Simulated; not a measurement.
# The substitutional impurity P_F in LiF (Fm-3m) at charge −1

One charge state (−1) of a substitutional impurity in LiF (Fm-3m), run in a cell of 54 host atoms with 1 F taken out and 1 P put in.

Method: plane-wave PAW DFT, PBEsol; relaxation and single points of a defect supercell at fixed charge in a uniform background.

### Step 1. The structure

The cell holds 54 atoms: 27 Li, 26 F and 1 P. Cell: a = 8.499 Å, b = 8.499 Å, c = 8.499 Å, α = 60.0°, β = 60.0°, γ = 60.0°. It derives from LiF (space group Fm-3m). Nearest the centre at fractional (0.500, 0.500, 0.500): P28 at 0.00 Å, Li29 at 2.00 Å, Li35 at 2.00 Å, Li51 at 2.00 Å, Li47 at 2.00 Å, Li45 at 2.00 Å, Li33 at 2.00 Å, F12 at 2.83 Å. The cell carries charge −1.

Known beforehand: the electronic dielectric constant, 2.09, and the static one, 9.46, from a response run on this crystal (DFPT, PBEsol) at that run's own cell.

The cell's shortest repeat is 8.5 Å.

Spin is on, and the cell's moment is fixed at 1 μB.

### Step 2. Relaxation, PBEsol

Each atom starts 0.05 Å or so off its site in a random direction: a symmetric start keeps its symmetry, and would miss off-centre moves and Jahn–Teller distortions. Forces are taken at one point at (¼, ¼, ¼). The cell holds 1 electron more than the neutral one, with a uniform background that keeps it neutral on the whole. The electron count is odd, so at least one spin is unpaired; this run locks the moment at 1 μB.

Contents of qm1_M1.relax/input.yaml:

```yaml
crystal:
  lattice:
    - [0.0, 6.00988155, 6.00988155]
    - [6.00988155, 0.0, 6.00988155]
    - [6.00988155, 6.00988155, 0.0]
  atoms:
    - { symbol: Li, position: [0.0, 0.0, 0.0] }
    - { symbol: F, position: [0.16666667, 0.16666667, 0.16666667] }
    - { symbol: Li, position: [0.0, 0.0, 0.33333333] }
    - { symbol: F, position: [0.16666667, 0.16666667, 0.5] }
    - { symbol: Li, position: [0.0, 0.0, 0.66666667] }
    - { symbol: F, position: [0.16666667, 0.16666667, 0.83333333] }
    - { symbol: Li, position: [0.0, 0.33333333, 0.0] }
    - { symbol: F, position: [0.16666667, 0.5, 0.16666667] }
    - { symbol: Li, position: [0.0, 0.33333333, 0.33333333] }
    - { symbol: F, position: [0.16666667, 0.5, 0.5] }
    - { symbol: Li, position: [0.0, 0.33333333, 0.66666667] }
    - { symbol: F, position: [0.16666667, 0.5, 0.83333333] }
    - { symbol: Li, position: [0.0, 0.66666667, 0.0] }
    - { symbol: F, position: [0.16666667, 0.83333333, 0.16666667] }
    - { symbol: Li, position: [0.0, 0.66666667, 0.33333333] }
    - { symbol: F, position: [0.16666667, 0.83333333, 0.5] }
    - { symbol: Li, position: [0.0, 0.66666667, 0.66666667] }
    - { symbol: F, position: [0.16666667, 0.83333333, 0.83333333] }
    - { symbol: Li, position: [0.33333333, 0.0, 0.0] }
    - { symbol: F, position: [0.5, 0.16666667, 0.16666667] }
    - { symbol: Li, position: [0.33333333, 0.0, 0.33333333] }
    - { symbol: F, position: [0.5, 0.16666667, 0.5] }
    - { symbol: Li, position: [0.33333333, 0.0, 0.66666667] }
    - { symbol: F, position: [0.5, 0.16666667, 0.83333333] }
    - { symbol: Li, position: [0.33333333, 0.33333333, 0.0] }
    - { symbol: F, position: [0.5, 0.5, 0.16666667] }
    - { symbol: Li, position: [0.33333333, 0.33333333, 0.33333333] }
    - { symbol: P, position: [0.5, 0.5, 0.5] }
    - { symbol: Li, position: [0.33333333, 0.33333333, 0.66666667] }
    - { symbol: F, position: [0.5, 0.5, 0.83333333] }
    - { symbol: Li, position: [0.33333333, 0.66666667, 0.0] }
    - { symbol: F, position: [0.5, 0.83333333, 0.16666667] }
    - { symbol: Li, position: [0.33333333, 0.66666667, 0.33333333] }
    - { symbol: F, position: [0.5, 0.83333333, 0.5] }
    - { symbol: Li, position: [0.33333333, 0.66666667, 0.66666667] }
    - { symbol: F, position: [0.5, 0.83333333, 0.83333333] }
    - { symbol: Li, position: [0.66666667, 0.0, 0.0] }
    - { symbol: F, position: [0.83333333, 0.16666667, 0.16666667] }
    - { symbol: Li, position: [0.66666667, 0.0, 0.33333333] }
    - { symbol: F, position: [0.83333333, 0.16666667, 0.5] }
    - { symbol: Li, position: [0.66666667, 0.0, 0.66666667] }
    - { symbol: F, position: [0.83333333, 0.16666667, 0.83333333] }
    - { symbol: Li, position: [0.66666667, 0.33333333, 0.0] }
    - { symbol: F, position: [0.83333333, 0.5, 0.16666667] }
    - { symbol: Li, position: [0.66666667, 0.33333333, 0.33333333] }
    - { symbol: F, position: [0.83333333, 0.5, 0.5] }
    - { symbol: Li, position: [0.66666667, 0.33333333, 0.66666667] }
    - { symbol: F, position: [0.83333333, 0.5, 0.83333333] }
    - { symbol: Li, position: [0.66666667, 0.66666667, 0.0] }
    - { symbol: F, position: [0.83333333, 0.83333333, 0.16666667] }
    - { symbol: Li, position: [0.66666667, 0.66666667, 0.33333333] }
    - { symbol: F, position: [0.83333333, 0.83333333, 0.5] }
    - { symbol: Li, position: [0.66666667, 0.66666667, 0.66666667] }
    - { symbol: F, position: [0.83333333, 0.83333333, 0.83333333] }
  host:
    repeats: [3, 3, 3]
    atoms:
      - { symbol: Li, position: [0.0, 0.0, 0.0] }
      - { symbol: F, position: [0.5, 0.5, 0.5] }
total_charge: -1
basis:
  ecutwfc: 420
  xc_grid: 2
hamiltonian:
  xc: pbesol
  pseudopotentials: { kind: paw, paw: { folder: soft_1 }, xc_functional: pbe }
kpoints:
  mp_grid: { grid: [1, 1, 1], shift: [0.25, 0.25, 0.25] }
magnetization:
  spin_polarized: true
  initial_magnetization: 1
  spin_locking: { lock_magnetization: hard }
scf:
  occupations: { method: fixed }
  max_iter: 100
output:
  forces: true
  charged_corrections:
    epsilon: 2.09
    static_epsilon: 9.46
    defect_position: [0.5, 0.5, 0.5]
relax:
  f_tol: 0.02
  max_steps: 80
  random_displacement: { amplitude: 0.05, seed: 639 }
checkpoint:
  write: "../qm1_M1.relax.run"
  compress: false
  write_wavefunctions: true
  write_every: 100000
```

The run is started by

```
$ dft run input.yaml --threads 4 --pin off --max-ram 7536MiB --backend cpu --events-out ev --progress --plain --runs-dir out
```

Numbers of over 12 decimals in the logs are rounded to 6 here.

The log of the run:

```text
[... repeated set-up lines and file paths are left out, and long positions are rounded to six places ...]
Engine: dft, aarch64-unknown-linux-gnu
Pseudopotentials: kind: paw
Pseudopotential: Li, paw, valence charge 3, recommended cutoff 420 eV (normal), soft_1/Li.paw
Pseudopotential: F, paw, valence charge 7, recommended cutoff 420 eV (normal), soft_1/F.paw
Pseudopotential: P, paw, valence charge 5, recommended cutoff 420 eV (normal), soft_1/P.paw
Functional definition: PBEsol
  exchange = pbesol_x
  correlation = pbesol_c
Crystal: 54 atoms, lattice volume = 434.138 Å³
Basis set: ecut = 420 eV, 8441 PW (Γ), exchange–correlation on 120×120×120 points (8 copies of the dense FFT grid, shifted against one another)
Bands: 189, of which v1, the nominal top of the filled ones, is band 135 counted from 1 (134 counted from 0)
Symmetry: 1 space group operations
k-points: 1
Non-local potential: Li, projectors of the file, l = 0: 3, l = 1: 2, l = 2: 1
Non-local potential: F, projectors of the file, l = 0: 2, l = 1: 2, l = 2: 1
Non-local potential: P, projectors of the file, l = 0: 2, l = 1: 2, l = 2: 1
PAW form: soft (Blöchl's): semilocal exchange-correlation on the pseudo side does not see the compensation charge
PAW frozen core: F, regenerated for the run's functional, and the local potential with it (the file was generated under x = pbe(κ = 0.804, μ = 0.219515), c = pbe(β = 0.066725))
PAW frozen core: P, regenerated for the run's functional, and the local potential with it (the file was generated under x = pbe(κ = 0.804, μ = 0.219515), c = pbe(β = 0.066725))
PAW one-centre angular grid: Li, 110 points (default); XC on 64 Gauss nodes
PAW one-centre angular grid: F, 110 points (default); XC on 64 Gauss nodes
PAW one-centre angular grid: P, 110 points (default); XC on 64 Gauss nodes
Initial density: superposition of atomic densities (chi_scale 0.1, normalization cell, long waves kept (reshape's long-wave potential 0.49 eV rms))
Starting moments: Σ|m| = 1 μB on 54 of 54 sites
Initial wavefunctions: pseudopotential atomic-orbital guess
Functional: x = pbesol(κ = 0.804, μ = 0.123457), c = pbesol(β = 0.046)
SCF iter   1: F=—  HF=-27110.693381 eV  |F-HF|=—  |Δ(HF+E_count)|=         —  Δρ=5.17e-2 (↑4.32e-2 ↓5.17e-2)  dr2=6.06e1  dr2_m=3.85e-1  M=1.000 μB ∫|m|=1.029 μB  β_m=0.30  ethr=3.10e-3  ⟨swp⟩=6.0  Hψ=1306  notcnv=0  defer=102
preconditioner: auto → Resta (q_TF=auto, 2.519 Å⁻¹)  ε∞=2.9  [insulator: Δε(μ)=0.081 eV  Ē_g=18.753 eV  n_scr=112 (ndim 8)  ℏωp=26.1 eV  f_vac=0.000  ε∞_Penn≈2.9]
spin=Collinear: Resta preconditioning applied to the charge; magnetization (m = ρ↑ − ρ↓) channel mixes plain (no charge-response kernel on spin).
SCF iter   2: F=—  HF=-27101.117112 eV  |F-HF|=—  |Δ(HF+E_count)|=    9.58e0  Δρ=2.62e-2 (↑2.44e-2 ↓2.62e-2)  dr2=1.44e1  dr2_m=2.20e-1  M=1.000 μB ∫|m|=1.067 μB  β_m=0.40  ethr=3.10e-3  ⟨swp⟩=3.0  Hψ=578  notcnv=0  defer=101
SCF iter   3: F=—  HF=-27099.394091 eV  |F-HF|=—  |Δ(HF+E_count)|=    1.72e0  Δρ=1.39e-2 (↑1.35e-2 ↓1.39e-2)  dr2=3.51e0  dr2_m=5.80e-2  M=1.000 μB ∫|m|=1.066 μB  β_m=0.48  ethr=3.10e-3  ⟨swp⟩=3.0  Hψ=493  notcnv=0  defer=101
SCF iter   4: F=—  HF=-27098.877610 eV  |F-HF|=—  |Δ(HF+E_count)|=   5.16e-1  Δρ=4.84e-3 (↑4.56e-3 ↓4.84e-3)  dr2=4.48e-1  dr2_m=8.70e-3  M=1.000 μB ∫|m|=1.084 μB  β_m=0.52  ethr=1.30e-3  ⟨swp⟩=2.5  Hψ=595  notcnv=0  defer=102
SCF iter   5: F=—  HF=-27098.806474 eV  |F-HF|=—  |Δ(HF+E_count)|=   7.11e-2  Δρ=2.11e-3 (↑1.80e-3 ↓2.11e-3)  dr2=4.66e-2  dr2_m=3.39e-3  M=1.000 μB ∫|m|=1.100 μB  β_m=0.72  ethr=1.66e-4  ⟨swp⟩=2.5  Hψ=483  notcnv=0  defer=105
SCF iter   6: F=—  HF=-27098.810044 eV  |F-HF|=—  |Δ(HF+E_count)|=   3.57e-3  Δρ=1.04e-3 (↑7.82e-4 ↓1.04e-3)  dr2=8.97e-3  dr2_m=5.02e-4  M=1.000 μB ∫|m|=1.094 μB  β_m=0.66  ethr=1.73e-5  ⟨swp⟩=3.0  Hψ=563  notcnv=0  defer=105
SCF iter   7: F=—  HF=-27098.809400 eV  |F-HF|=—  |Δ(HF+E_count)|=   6.45e-4  Δρ=3.15e-4 (↑1.82e-4 ↓3.15e-4)  dr2=8.91e-4  dr2_m=8.90e-5  M=1.000 μB ∫|m|=1.092 μB  β_m=0.78  ethr=3.34e-6  ⟨swp⟩=2.0  Hψ=479  notcnv=0  defer=105
SCF iter   8: F=—  HF=-27098.809434 eV  |F-HF|=—  |Δ(HF+E_count)|=   3.48e-5  Δρ=2.62e-4 (↑9.00e-5 ↓2.62e-4)  dr2=4.05e-4  dr2_m=7.01e-5  M=1.000 μB ∫|m|=1.091 μB  β_m=0.89  ethr=3.31e-7  ⟨swp⟩=2.0  Hψ=472  notcnv=0  defer=105
SCF iter   9: F=—  HF=-27098.809517 eV  |F-HF|=—  |Δ(HF+E_count)|=   8.28e-5  Δρ=1.64e-4 (↑7.97e-5 ↓1.64e-4)  dr2=1.53e-4  dr2_m=2.31e-5  M=1.000 μB ∫|m|=1.090 μB  β_m=0.94  ethr=1.51e-7  ⟨swp⟩=2.5  Hψ=592  notcnv=0  defer=105
SCF iter  10: F=—  HF=-27098.809551 eV  |F-HF|=—  |Δ(HF+E_count)|=   3.34e-5  Δρ=1.53e-4 (↑6.92e-5 ↓1.53e-4)  dr2=1.36e-4  dr2_m=1.87e-5  M=1.000 μB ∫|m|=1.090 μB  β_m=0.95  ethr=5.68e-8  ⟨swp⟩=2.5  Hψ=583  notcnv=0  defer=105
SCF iter  11: F=—  HF=-27098.809573 eV  |F-HF|=—  |Δ(HF+E_count)|=   2.21e-5  Δρ=5.80e-5 (↑4.54e-5 ↓5.80e-5)  dr2=2.83e-5  dr2_m=1.10e-6  M=1.000 μB ∫|m|=1.091 μB  β_m=0.89  ethr=5.05e-8  ⟨swp⟩=2.5  Hψ=596  notcnv=0  defer=105
SCF iter  12: F=—  HF=-27098.809569 eV  |F-HF|=—  |Δ(HF+E_count)|=   4.17e-6  Δρ=2.60e-5 (↑2.08e-5 ↓2.60e-5)  dr2=4.55e-6  dr2_m=4.25e-7  M=1.000 μB ∫|m|=1.091 μB  β_m=0.87  ethr=3.72e-9  ⟨swp⟩=3.5  Hψ=900  notcnv=0
SCF iter  13: F=—  HF=-27098.809569 eV  |F-HF|=—  |Δ(HF+E_count)|=   3.29e-7  Δρ=1.33e-5 (↑4.79e-6 ↓1.33e-5)  dr2=8.64e-7  dr2_m=1.89e-7  M=1.000 μB ∫|m|=1.091 μB  β_m=0.94  ethr=1.69e-9  ⟨swp⟩=3.5  Hψ=900  notcnv=0
SCF iter  14: F=—  HF=-27098.809570 eV  |F-HF|=—  |Δ(HF+E_count)|=   5.56e-7  Δρ=1.11e-5 (↑7.40e-6 ↓1.11e-5)  dr2=7.76e-7  dr2_m=9.08e-8  M=1.000 μB ∫|m|=1.091 μB  β_m=0.90  ethr=3.21e-10  ⟨swp⟩=3.5  Hψ=819  notcnv=0
SCF iter  15: F=-27098.809570 eV  HF=-27098.809570 eV  |F-HF|=9.94e-8  |Δ(HF+E_count)|=   5.40e-8  Δρ=7.52e-6 (↑3.35e-6 ↓7.52e-6)  dr2=2.97e-7  dr2_m=5.30e-8  M=1.000 μB ∫|m|=1.091 μB  ethr=2.89e-10  ⟨swp⟩=3.0  Hψ=817  notcnv=0
SCF 1 converged in 15 iterations: F = -27098.809570 eV  dr2 = 2.97e-7
  greatest PAW one-centre occupation: 1.000 electrons in one spin orbital (limit 2), on the Li atom at site 32 (counted from 0), in its partial waves of l = 0
relax step   1: F+E_penalty+E_count = -27098.80956951 eV  Δ(F+E_penalty+E_count) = +0.000e0 eV  max|allowed force component| = 2.969e0 eV/Å  Δτ_max = 0.0000 Å  (15 SCF iters, dr2 threshold 1.00e-5 eV, accepted)
[... the SCF cycles and remarks between the steps are left out from here to the last step ...]
relax step   2: F+E_penalty+E_count = -27100.79020992 eV  Δ(F+E_penalty+E_count) = -1.981e0 eV  max|allowed force component| = 1.848e0 eV/Å  Δτ_max = 0.1080 Å  (8 SCF iters, dr2 threshold 1.00e-4 eV, accepted)
relax step   3: F+E_penalty+E_count = -27101.92679609 eV  Δ(F+E_penalty+E_count) = -1.137e0 eV  max|allowed force component| = 1.726e-1 eV/Å  Δτ_max = 0.2000 Å  (7 SCF iters, dr2 threshold 1.00e-4 eV, accepted)
relax step   4: F+E_penalty+E_count = -27101.90457363 eV  Δ(F+E_penalty+E_count) = +2.222e-2 eV  max|allowed force component| = 1.789e-1 eV/Å  Δτ_max = 0.1347 Å  (11 SCF iters, dr2 threshold 1.86e-6 eV, rejected (line search))
relax step   5: F+E_penalty+E_count = -27101.95932989 eV  Δ(F+E_penalty+E_count) = -3.253e-2 eV  max|allowed force component| = 3.751e-2 eV/Å  Δτ_max = 0.0634 Å  (10 SCF iters, accepted)
relax step   6: F+E_penalty+E_count = -27101.96090128 eV  Δ(F+E_penalty+E_count) = -1.571e-3 eV  max|allowed force component| = 2.683e-2 eV/Å  Δτ_max = 0.0059 Å  (8 SCF iters, accepted)
SCF iter   1: F=—  HF=-27101.961098 eV  |F-HF|=—  |Δ(HF+E_count)|=         —  Δρ=7.44e-4 (↑4.43e-4 ↓7.44e-4)  dr2=4.06e-3  dr2_m=2.92e-4  M=1.000 μB ∫|m|=1.088 μB  β_m=0.30  ethr=1.26e-5  ⟨swp⟩=5.0  Hψ=676  notcnv=0  defer=105
SCF iter   2: F=—  HF=-27101.961260 eV  |F-HF|=—  |Δ(HF+E_count)|=   1.63e-4  Δρ=5.21e-4 (↑3.16e-4 ↓5.21e-4)  dr2=2.02e-3  dr2_m=1.51e-4  M=1.000 μB ∫|m|=1.088 μB  β_m=0.65  ethr=1.51e-6  ⟨swp⟩=1.5  Hψ=476  notcnv=0  defer=104
SCF iter   3: F=—  HF=-27101.961539 eV  |F-HF|=—  |Δ(HF+E_count)|=   2.79e-4  Δρ=9.68e-5 (↑6.68e-5 ↓9.68e-5)  dr2=7.64e-5  dr2_m=6.68e-6  M=1.000 μB ∫|m|=1.088 μB  β_m=0.59  ethr=7.53e-7  ⟨swp⟩=2.5  Hψ=517  notcnv=0  defer=103
SCF iter   4: F=—  HF=-27101.962090 eV  |F-HF|=—  |Δ(HF+E_count)|=   5.51e-4  Δρ=3.18e-5 (↑2.42e-5 ↓3.18e-5)  dr2=6.50e-6  dr2_m=1.70e-6  M=1.000 μB ∫|m|=1.088 μB  β_m=0.79  ethr=2.84e-8  ⟨swp⟩=2.0  Hψ=471  notcnv=0  defer=92
SCF iter   5: F=—  HF=-27101.962096 eV  |F-HF|=—  |Δ(HF+E_count)|=   6.16e-6  Δρ=2.23e-5 (↑7.61e-6 ↓2.23e-5)  dr2=2.51e-6  dr2_m=5.77e-7  M=1.000 μB ∫|m|=1.088 μB  β_m=0.90  ethr=2.41e-9  ⟨swp⟩=2.5  Hψ=595  notcnv=0  defer=92
SCF iter   6: F=—  HF=-27101.962097 eV  |F-HF|=—  |Δ(HF+E_count)|=   1.27e-6  Δρ=4.26e-6 (↑3.64e-6 ↓4.26e-6)  dr2=1.67e-7  dr2_m=6.91e-9  M=1.000 μB ∫|m|=1.088 μB  β_m=0.94  ethr=9.34e-10  ⟨swp⟩=2.5  Hψ=595  notcnv=0  defer=92
SCF iter   7: F=—  HF=-27101.962097 eV  |F-HF|=—  |Δ(HF+E_count)|=   4.62e-8  Δρ=4.26e-6 (↑3.82e-6 ↓4.26e-6)  dr2=1.54e-7  dr2_m=4.08e-9  M=1.000 μB ∫|m|=1.088 μB  β_m=0.73  ethr=3.72e-11  ⟨swp⟩=3.5  Hψ=875  notcnv=0
iter 8 did not close the SCF: its close was put off for a magnetic moment that had not settled (scf_convergence_deferred on its scf_iter line)
SCF iter   8: F=-27101.962097 eV  HF=-27101.962097 eV  |F-HF|=1.64e-9  |Δ(HF+E_count)|=   3.72e-8  Δρ=9.41e-7 (↑4.53e-7 ↓9.41e-7)  dr2=4.20e-9  dr2_m=1.25e-9  M=1.000 μB ∫|m|=1.088 μB  β_m=0.85  ethr=3.72e-11  ⟨swp⟩=1.0  Hψ=875  notcnv=0
SCF iter   9: F=-27101.962097 eV  HF=-27101.962097 eV  |F-HF|=1.46e-11  |Δ(HF+E_count)|=   4.37e-9  Δρ=2.58e-7 (↑1.23e-7 ↓2.58e-7)  dr2=3.97e-10  dr2_m=6.93e-11  M=1.000 μB ∫|m|=1.088 μB  ethr=1.56e-12  ⟨swp⟩=1.0  Hψ=982  notcnv=0
SCF 7 converged in 9 iterations: F = -27101.962097 eV  dr2 = 3.97e-10
relax step   7: F+E_penalty+E_count = -27101.96209729 eV  Δ(F+E_penalty+E_count) = -1.196e-3 eV  max|allowed force component| = 1.196e-2 eV/Å  Δτ_max = 0.0120 Å  (9 SCF iters, accepted)
NSCF: frozen V_eff on 1 k-points
the band table was solved once a step of the walk had ended and its energy, with any forces and stress, was formed, with the checks that follow a solve (1795 applications of the Hamiltonian). They found nothing against the state; [...]
SCF converged after 9 iterations
Stability checked in part: among states of this total moment the steps that led to this state did not find it unstable. No probe was made; neither looks for a lower state of another moment (fixed_total_moment; see scf.lower_state_search)
Magnetization: 1.0000 μB (135.0000 up, 134.0000 down)
Absolute magnetization: 1.0890 μB (∫|ρ↑−ρ↓|, with the PAW one-centre terms)
Spin contamination: 0.0036 ħ² per cell (⟨S²⟩ above its minimum at these occupations)
Per-site moments (μB) at R_I (Å): [(4.502047365562212e-7, 0.809905), (-7.521531179353789e-5, 0.820998), (9.557526213410124e-5, 0.787978), [... 51 left out ...]
Free energy (F): -27101.962097 eV
Harris-Foulkes:  -27101.962097 eV  (|F-HF|=1.46e-11)
Internal energy: -27101.962097 eV  (E = F + TS)
E sigma→0 (E₀):  -27101.962097 eV
Fermi energy:    6.661466 (↑ 6.405886, ↓ 6.661466) eV
--- Per-component energies (eV) ---
  E_band       = -3037.527469
  E_kinetic    = 5725.852871
  E_local      = -17273.084183  (includes V_loc(G=0)·N_el)
  E_nonlocal   = 1793.707527
  E_hartree    = 6021.881053
  E_xc         = -2327.137047
  E_vxc        = -2974.658714  (∫ρ·V_xc dr)
  E_paw        = -6313.880811  (= ΣΔE_a)
  E_vpaw       = -2353.132959  (= ΣTr[D̂ρ^β])
  E_aug_tail   = 0.025381  (compensation charges beyond the density's cutoff)
  E_ewald      = -14730.476493
  E_core_change = 1.149605  (= ΣΔE_core)
  E_smearing   = -0.000000  (= −TS)
  E_closure    = 0.000000  (closes the sum)
  E_deformation_potential = -16.135177  (in the stress; not in F)
  Σ components = -27101.962097   (vs F -27101.962097, Δ=0.00e0)
--- Forces (eV/Å), atoms counted from 1 ---
  atom   1  Li     0.00002634    -0.00040313    -0.00029934
  atom   2  F     -0.00184824     0.00481300    -0.00273643
  [... 7 atoms left out ...]
  atom  10  F     -0.00482793     0.00095062    -0.00274473
  [... 13 atoms left out ...]
  atom  24  F     -0.00022552    -0.00227724     0.00543005
  [... 3 atoms left out ...]
  atom  28  P     -0.00091591     0.00101146     0.00335358
  atom  29  Li    -0.00303805    -0.00155821    -0.00638945
  [... 2 atoms left out ...]
  atom  32  F      0.00079938    -0.00065330    -0.00321047
  atom  33  Li     0.00337512    -0.00058401     0.00433808
  [... 1 atom left out ...]
  atom  35  Li     0.00184766    -0.00558733     0.00622216
  [... 9 atoms left out ...]
  atom  45  Li    -0.00310452     0.00191006    -0.00963347
  [... 1 atom left out ...]
  atom  47  Li    -0.00450196     0.00160819    -0.01196126
  [... 3 atoms left out ...]
  atom  51  Li     0.01061489     0.00249279     0.00440869
  [... 3 atoms left out ...]
  max |Σ_I F_I| component: 1.20e-5 eV/Å
--- Charged-cell corrections in eV (Makov–Payne, q = -1.000 e, ε = 9.460) ---
  F (periodic)     = -27101.962097  (uncorrected; the corrections below are reported, never added to it)
  E_corr1          = +0.290309  (monopole, q²α_M/2εL)
  F Makov-Payne    = -27101.671788  (F + E_corr1; no measured alignment; for a localised charge, not one spread in a band: unchecked)
  no potential alignment in this run, which stands beside a crystal: run the host's input off dft write-host-input, and read the two finished runs by dft place-levels (neither reads a slab, a wire or a sheet, whose cell leaves a vacuum)
--- Band table (eV) ---
  k-point 0 ↑: bands = ["-39.1542", "-39.0629", "-39.0525", "-39.0432", [... 181 left out ...] "18.7483", "18.7647", "18.8543", "18.9227"]
  k-point 0 ↓: bands = ["-39.1542", "-39.0630", "-39.0527", "-39.0434", [... 181 left out ...] "18.7545", "18.7790", "18.9132", "18.9730"]
--- Relaxed structure (7 steps of the walk, 6 accepted, 0 SCFs on fresh bases) ---
  F+E_penalty+E_count = -27101.96209729 eV   max|allowed force component| = 1.196e-2 eV/Å
  atoms:
    - { symbol: Li, position: [-0.000837, 0.000358, 0.000341] }
    - { symbol: F, position: [0.164213, 0.166752, 0.166704] }
    [... 7 atoms left out ...]
    - { symbol: F, position: [0.151904, 0.501249, 0.499380] }
    [... 13 atoms left out ...]
    - { symbol: F, position: [0.498676, 0.148532, 0.852063] }
    [... 3 atoms left out ...]
    - { symbol: P, position: [0.498372, 0.500383, 0.500809] }
    - { symbol: Li, position: [0.330797, 0.303108, 0.683811] }
    [... 2 atoms left out ...]
    - { symbol: F, position: [0.499939, 0.851734, 0.148491] }
    - { symbol: Li, position: [0.329273, 0.680211, 0.304535] }
    [... 1 atom left out ...]
    - { symbol: Li, position: [0.331185, 0.682155, 0.684569] }
    [... 9 atoms left out ...]
    - { symbol: Li, position: [0.668937, 0.319171, 0.315967] }
    [... 1 atom left out ...]
    - { symbol: Li, position: [0.671000, 0.322467, 0.693990] }
    [... 3 atoms left out ...]
    - { symbol: Li, position: [0.668860, 0.695591, 0.316389] }
    [... 3 atoms left out ...]
```

It took 67 s on 4 threads of Arm Neoverse V1, shared host; peak memory 1.2 GiB; 4.3 min of CPU time.

Step by step:

| step | energy less that of the first step (eV) | largest force component (eV/Å) |
| --- | --- | --- |
| 1 | 0.0000 | 2.9688 |
| 2 | -1.9806 | 1.8482 |
| 3 | -3.1172 | 0.1726 |
| 4 | -3.0950 | 0.1789 |
| 5 | -3.1498 | 0.0375 |
| 6 | -3.1513 | 0.0268 |
| 7 | -3.1525 | 0.0120 |

Relaxation step 4 was tried and not accepted.

The atoms that moved most (Å, from the sites as typed, ahead of the random displacement, the mean shift of all atoms taken out):

| atom | dx | dy | dz | length |
| --- | --- | --- | --- | --- |
| Li35 | 0.197 | 0.097 | 0.081 | 0.234 |
| Li29 | -0.082 | 0.090 | -0.196 | 0.231 |
| Li33 | -0.095 | -0.195 | 0.058 | 0.225 |
| Li45 | -0.193 | -0.088 | -0.070 | 0.224 |
| Li47 | 0.095 | 0.193 | -0.038 | 0.218 |
| Li51 | 0.068 | -0.086 | 0.188 | 0.218 |
| F24 | 0.000 | 0.107 | -0.116 | 0.158 |
| F30 | 0.112 | 0.111 | 0.003 | 0.158 |

The largest force component ends at 0.0120 eV/Å, within the tolerance of 0.02 eV/Å. The energy fell by 3.15 eV, counted from the randomly displaced start.

Neighbours of P28 at the end:

| atom | distance (Å) |
| --- | --- |
| Li29 | 2.196 |
| Li33 | 2.199 |
| Li51 | 2.200 |
| Li47 | 2.201 |
| Li35 | 2.201 |
| Li45 | 2.203 |
| F16 | 2.934 |
| F12 | 2.935 |
| F40 | 2.937 |
| F44 | 2.943 |
| F10 | 2.947 |
| F46 | 2.953 |
| F24 | 2.988 |
| F22 | 2.988 |
| F34 | 2.990 |
| F26 | 2.990 |

(Continued in part 2 of 2.)

[Logs are printed without paths, hosts, clocks, repeated set-up lines and the standing remarks that a program may print on its own settings, such as how far it seeks lower states.]

[Hosts, paths, dates, database ids (printed as entryN), source tags and the programs' standing remarks are cut or masked in the printed files.]

[A defect's name tells the site on which it was built; relaxed atoms can leave that site.]

[For some hosts the program warned that the k-mesh of the response run may be too coarse for force constants and the static dielectric constant; such warnings are not shown here.]
